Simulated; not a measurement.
Entries from a set of simulations; values are calculated unless marked as measured.

```
Effective band structure of TmPb3
1.0
     4.79400    0.00000    0.00000
     0.00000    4.79400    0.00000
     0.00000    0.00000    4.79400
Pb Tm
3 1
Direct
  0.50000 0.50000 0.00000
  0.50000 0.00000 0.50000
  0.00000 0.50000 0.50000
  0.00000 0.00000 0.00000
# method: DFT, LDA+U, plane-wave PAW, default files, scalar-relativistic (and 1 further level or step)
# program: unnamed code
# settings of one run: cutoff 420 eV, 8×8×8 k-mesh, Fermi-Dirac occupations, smearing width 0.05 eV, collinear spin, photon energies (21.2, 40.8, 150, 1486.7, 5950) eV, gaussian fwhm 0.45 eV, lorentzian fwhm at zero 0.05 eV, lorentzian slope 0.03 eV per eV, sample temperature 20 K, light unpolarised, analyser angle 60 deg from the beam (unpolarised) or the polarisation (linear), emission gaussian fwhm 0.5 eV, DOS k mesh 10×10×10, DOS method tetrahedron, spectral half width 0.2 eV, supercell matrix ([-1, 1, 1], [1, -1, 1], [1, 1, -1]), primitive lattice ([0.0, 2.397, 2.397], [2.397, 0.0, 2.397], [2.397, 2.397, 0.0]) Å, paw, PAW set soft 2, starting moments 0 0 0 2 μB
# cost: 2 runs, 86 s in all on 4 threads of Intel Xeon Platinum 8559C (Emerald Rapids), shared host (the runs of this entry)
# notes: In doubt: a part-filled 4f shell, where there is one, can sit in one of many states, so energies may not be the lowest and differences between runs may mislead; derivatives with an open 4f shell can jump between states, which bears on forces and vibrations. The run is spin-polarised, with a total moment of 1.02 μB a cell (absolute 1.06). The program’s warnings: filled band counts differ across k points. At 1486.7 eV the valence spectrum has its highest listed peaks within 13 eV at 1.8 eV (Tm 4f) and 2.4 eV (Tm 4f), and the deeper Pb 5d line at 16.8 eV is higher still (without the spin–orbit splitting that a measurement shows). [rest of the remark cut]
# least gap of the main run, on its meshes and path: under 0.05 eV or none
# weight of the stored levels near the edges (6 eV each way at most) held by levels of under half a state: 86 %, in 28.1 levels a point
# strongest listed peak within 13 eV of the zero, at 1486.7 eV: 2.4 eV binding, mostly Tm 4f
# strongest listed peak within 13 eV of the zero, at 21.2 eV: 2.2 eV binding, mostly Pb 6p
# Tm 4f centre of the filled part: -2.18 eV (13.0 states an atom)
```

[Logs are printed without paths, hosts, clocks, repeated set-up lines and the standing remarks that a program may print on its own settings, such as how far it seeks lower states.]

[Hosts, paths, dates, database ids (printed as entryN), source tags and the programs' standing remarks are cut or masked in the printed files.]

[Maps of the electrostatic potential energy from the program leave out the sawtooth potential of an applied field or a dipole correction, so their vacuum need not be flat; work functions include it.]
